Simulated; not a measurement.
# The self-interstitial O_i (8-fold void) in Al2O3 (R-3c) at charge −2, part 2 of 2

Aim: the structure, spin and electronic states of O_i (8-fold void) in Al2O3 (R-3c) with charge −2. The model is a cell of 80 host atoms with 1 O put in.

Plane-wave PAW DFT, PBEsol; relaxation and single points of a defect supercell at fixed charge in a uniform background.

So far: Starting point; Geometry, PBEsol.

### Step 3. Single point

Level of this step: plane-wave PAW DFT, PBEsol; single point of a charged defect supercell on the structure relaxed with PBEsol.

Defect states can disperse in a cell of this size, so the energy is taken again at a 2×2×2 shifted mesh, on the relaxed structure. This run also reports how far each state near the gap is spread.

The sampling is now a 2×2×2 shifted mesh.

qm2.point/input.yaml

```yaml
crystal:
  checkpoint: "../qm2.relax.run"
  host: checkpoint
total_charge: -2
basis:
  ecutwfc: 420
  xc_grid: 2
hamiltonian:
  xc: pbesol
kpoints:
  mp_grid: { grid: [2, 2, 2], shift: [0.5, 0.5, 0.5] }
scf:
  occupations: { method: fermi_dirac, width: 0.01 }
  max_iter: 80
output:
  forces: true
  eigenvalues: true
  charged_corrections:
    epsilon: [3.3, 3.3, 3.26]
    static_epsilon: [9.72, 9.72, 11.81]
    defect_position: [0.494839, 0.495925, 0.009237]
  eigenstates: { localisation: true }
  populations: true
checkpoint:
  read: "../qm2.relax.run"
  write: "../qm2.point.run"
  compress: false
  write_wavefunctions: false
  write_every: 100000
```

The run is started by

```bash
> dft run input.yaml --threads 8 --pin off --max-ram 22609MiB --backend cpu --events-out ev --progress --plain --runs-dir out
```

Numbers of over 12 decimals in the logs are rounded to 6 here.

The program printed:

```text
[...]
crystal.checkpoint: the structure is that of <dir>, a `relax` run, at its step 10: its result, under pbesol at a charge of -2 e; 81 atoms read, 0 with a starting moment; crystal.structure_sha256 for this input is
[...]
Crystal: 81 atoms, lattice volume = 684.980 Å³
Basis set: ecut = 420 eV, 13367 PW (Γ), exchange–correlation on 144×144×144 points (8 copies of the dense FFT grid, shifted against one another)
Bands: 277, of which v1, the nominal top of the filled ones, is band 196 counted from 1 (195 counted from 0)
Symmetry: 1 space group operations
[...]
k-points: 4 of 8 (time reversal used)
[...]
SCF iter   6: F=-44364.638107 eV  HF=-44364.638107 eV  |F-HF|=6.98e-10  |Δ(HF+E_count)|=   7.32e-9  Δρ=1.18e-6  dr2=7.54e-9  ethr=2.55e-11  ⟨swp⟩=9.2  Hψ=4565  notcnv=0
SCF 1 converged in 6 iterations: F = -44364.638107 eV  dr2 = 7.54e-9
[...]
SCF converged after 6 iterations
Free energy (F): -44364.638107 eV
[...]
Internal energy: -44364.638107 eV  (E = F + TS)
E sigma→0 (E₀):  -44364.638107 eV
Fermi energy:    11.524283 eV
[...]
--- Forces (eV/Å), atoms counted from 1 ---
  atom   1  Al     0.00146359    -0.00399508     0.01472205
  atom   2  Al    -0.00106099     0.00418464    -0.02288396
  [... 7 atoms left out ...]
  atom  10  O     -0.00941901     0.00999774     0.00346604
  [... 1 atom left out ...]
  atom  12  Al    -0.00300824     0.00064078    -0.00451465
  [... 15 atoms left out ...]
  atom  28  O      0.00198605     0.01868622     0.00491817
  [... 7 atoms left out ...]
  atom  36  O      0.00201056     0.01761858    -0.00836234
  [... 7 atoms left out ...]
  atom  44  Al    -0.02003443    -0.01002862     0.00269954
  [... 14 atoms left out ...]
  atom  59  O      0.01300650    -0.00888021     0.01363407
  [... 3 atoms left out ...]
  atom  63  Al     0.00395499    -0.01001992     0.00460966
  [... 11 atoms left out ...]
  atom  75  O      0.01334379     0.00471366     0.00778622
  [... 5 atoms left out ...]
  atom  81  O     -0.00334843    -0.01117342     0.03223791
  max |Σ_I F_I| component: 1.06e-6 eV/Å
[...]
F Makov-Payne    = n/a  (the rows are of the electrons' constant alone; dft place-levels tells what screens the charge)
[...]
--- Band table (eV) ---
[...]
[... further k-points left out ...]
--- Löwdin populations: 81 sites ---
  site symbol       q [e]
     0     Al      1.7635
     1     Al      1.7636
  [... 7 atoms left out ...]
     9      O      6.8039
  [... 1 atom left out ...]
    11     Al      1.7402
  [... 15 atoms left out ...]
    27      O      6.7854
  [... 7 atoms left out ...]
    35      O      6.7822
  [... 7 atoms left out ...]
    43     Al      1.7550
  [... 14 atoms left out ...]
    58      O      6.8070
  [... 3 atoms left out ...]
    62     Al      1.7548
  [... 11 atoms left out ...]
    74      O      6.7830
  [... 5 atoms left out ...]
    80      O      6.7981
  spilling = 0.008325 (of n_electrons = 392.000000)
```

Wall time 32 s (8 threads of Arm Neoverse V2, shared host); peak memory 3.7 GiB.

Under PBEsol at a 2×2×2 shifted mesh the largest force component on this structure is 0.03 eV/Å.

From eigenstates.tsv, first k-point; energies on the run's zero. The participation number counts the atoms that a state is spread over, of 81; bands count from 0.

```
spin  band  energy (eV)  occupation  participation  largest share on  share
both   190        7.652        2.00           33.6               O79   0.06
both   191        7.762        2.00           23.4               O35   0.11
both   192        7.819        2.00           24.6               O57   0.10
both   193        8.513        2.00            7.3               O50   0.20
both   194        8.606        2.00            7.5               O59   0.20
both   195        9.021        2.00            4.9               O47   0.31
both   196       14.001        0.00           78.7               O25   0.02
both   197       15.498        0.00           75.7               O25   0.02
both   198       16.458        0.00           48.2               Al1   0.06
both   199       16.567        0.00           51.8              Al12   0.06
both   200       16.629        0.00           63.0              Al63   0.03
```

Under PBEsol at the first k-point of a 2×2×2 shifted mesh, the highest filled state is spread over 5 of 81 atoms, and the lowest empty one, 4.98 eV above it, is spread over 79 of 81 atoms.

Löwdin populations of the atoms near the centre, and their excess over far atoms of the same element, which can also hold differences between inequivalent host sites (the log counts sites from 0):

```
atom  distance from the centre (Å)  electrons  excess
 O81                          0.97      6.798   0.009
Al12                          1.66      1.740  -0.011
Al63                          1.76      1.755   0.004
 O36                          2.01      6.782  -0.007
 O28                          2.03      6.785  -0.004
 O75                          2.09      6.783  -0.006
 O10                          2.23      6.804   0.014
 O59                          2.28      6.807   0.018
```

From the caveats of place-levels on the PBEsol run of this state at a 2×2×2 shifted mesh, each cut to its opening words:

- charge −2: it parts from the run at its places by a charge that spreads by about 1.8 Å along one vector (1.4 Å or more is wide), by its potential at epsilon [3.3, 3.3, [...]
- charge −2: its alignment with the host at atomic sites is doubtful: the mean over the far sites moves by -0.0835 eV from their farther parts to their nearer, more than [...]
- charge −2: the far atoms show a dipole or second moment of the defect's charge, for which the correction takes or leaves out 0.64 eV: further moments aren't read, and the [...]
- charge −2: its displacements don't fall off away from the defect: farther atoms stand 0.06 Å off the host's places

### Step 4. Outcome

* charge: −2
* total moment: none, the run has no spin polarisation
* energy gained in the first finished relaxation of this state as set up: 10.71 eV, from the start as set up
* largest displacement from the places given at the start: 1.11 Å
* neighbours of O81: Al 1.87, Al 1.87, Al 1.91, Al 2.00, O 2.17, O 2.19 Å
* highest filled state at the first k-point: spread over 5 of 81 atoms
* lowest empty state at the first k-point: 4.98 eV above it, spread over 79 of 81 atoms

At charge −2 the cell relaxes by 10.71 eV from its start (a figure that depends in part on that start) in its first finished relaxation; after the last one (PBEsol) atoms stand up to 1.11 Å from the places given at the start; at the first k-point the highest filled state is spread over 5 of 81 atoms and the lowest empty one lies 4.98 eV above it. place-levels (PBEsol) holds charge −2 at 0 μB (lowest) and 2 μB (5.38 eV over the lowest), and puts (−1/−2) at 2.10 eV (no change of the lowest state) above the valence top, with a gap of 6.03 eV. The energy fell by 10.711 eV from the randomly displaced start; against the sites as typed, O47 ends farthest off, by 1.11 Å, once the mean shift is taken out. O81 ends 0.97 Å from where it was put, so the defect's name tells the start alone. Against a neutral run at the same places, place-levels reads the difference in charge as wide (1.83 Å where it is widest against the cell, wide from 1.36 Å); the carrier so read can be that of either run. Limits: PBEsol makes the gap too small and tends to spread out bound carriers.

[Logs are printed without paths, hosts, clocks, repeated set-up lines and the standing remarks that a program may print on its own settings, such as how far it seeks lower states.]

[Hosts, paths, dates, database ids (printed as entryN), source tags and the programs' standing remarks are cut or masked in the printed files.]

[A defect's name tells the site on which it was built; relaxed atoms can leave that site.]

[For some hosts the program warned that the k-mesh of the response run may be too coarse for force constants and the static dielectric constant; such warnings are not shown here.]
